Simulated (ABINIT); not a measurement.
Two runs on CsAsF6 (R-3).

The structure is trigonal, space group R-3 (No. 148). Conventional cell: a = 7.712 Å, b = 7.712 Å, c = 7.866 Å, α = 90.00°, β = 90.00°, γ = 120.00°. Nearest to Cs lie 12 F at 3.10 to 3.24 Å. As has 6 F at 1.75 Å nearest. Nearest to F lie 1 As at 1.75 Å and 2 Cs at 3.10 to 3.24 Å. Farther neighbours and most contacts between anions are not listed.

```xyz
8
Lattice="3.8559 2.2262 2.6220 -3.8559 2.2262 2.6220 0.0000 -4.4524 2.6220" Properties=species:S:1:pos:R:3 pbc="T T T"
Cs    0.0000    0.0000    3.9331
As    0.0000    0.0000    0.0000
F    -0.3311   -3.0713    3.6379
F    -2.4942    1.8224    3.6379
F    -2.8254   -1.2489    4.2283
F     2.4942   -1.8224    4.2283
F     0.3311    3.0713    4.2283
F     2.8254    1.2489    3.6379
```

The cell and positions are those that the Materials Project relaxed with its own functionals (PBE, PBE+U or r2SCAN), kept fixed. Spin-orbit coupling is left out unless a run names it.

The first (ABINIT, G0W0 on PBEsol, norm-conserving files, 2×2×2 mesh, 162 bands, screening to 130.6 eV, Godby-Needs plasmon pole) moved the gap on the mesh from 5.68 eV to 10.41 eV.

**Question.** What gap does the second give (ABINIT, evGW0 on PBEsol, norm-conserving files, 2×2×2 mesh, 162 bands, screening to 130.6 eV, Godby-Needs plasmon pole, carried to self-consistency)?

11.03 eV, that is +0.62 eV from the first. Updating the levels in G widens the gap a little.

The 2×2×2 mesh is coarse for this cell, which bears on the long-range parts of exchange and screening.

The many-body steps are scalar-relativistic: spin-orbit coupling is not in them.

Measured cost of this study's runs, whether or not they are used above (ABINIT, PBEsol, CsAsF6, 8 atoms, cutoff 44 Ha), all on 4 MPI ranks of Arm Neoverse V2, shared host:

| run | k-mesh | bands | screening cutoff | frequencies | runs | wall time |
| --- | --- | --- | --- | --- | --- | --- |
| SCF | 4×4×4 | – | – | – | 1 | 2.1 min |
| states at fixed density | 2×2×2 | 178 | – | – | 1 | 80 s |
| screening | 2×2×2 | 162 | 4.8 Ha | plasmon pole | 1 | 81 s |
| G0W0 self-energy | 2×2×2 | 162 | 4.8 Ha | plasmon pole | 1 | 11 s |
| evGW0 self-energy, one cycle | 2×2×2 | 162 | 4.8 Ha | plasmon pole | 3 | 4.6 min each |

Each time is that of one step. Some steps read the files of earlier runs, which need not all be listed here.

[Paths, hosts, dates, memory and timing lines, banners, echoed tables and standing remarks are left out of the program output.]

[Logs are printed without paths, hosts, clocks, repeated set-up lines and the standing remarks that a program may print on its own settings, such as how far it seeks lower states.]

[Runs of the session that timed out or met a known fault of the program may be left out.]

[Hosts, paths, dates, database ids (printed as entryN), source tags and the programs' standing remarks are cut or masked in the printed files.]

[G0W0 gaps are taken among the corrected bands and points alone; a level outside them can change the order at an edge.]

[Where the unnamed code stands beside ABINIT at settings called matched, ABINIT's density can come from a denser mesh and the files from another edition; pairs whose starting gaps differed by over 0.03 eV were left out, so agreement reads better than it is.]
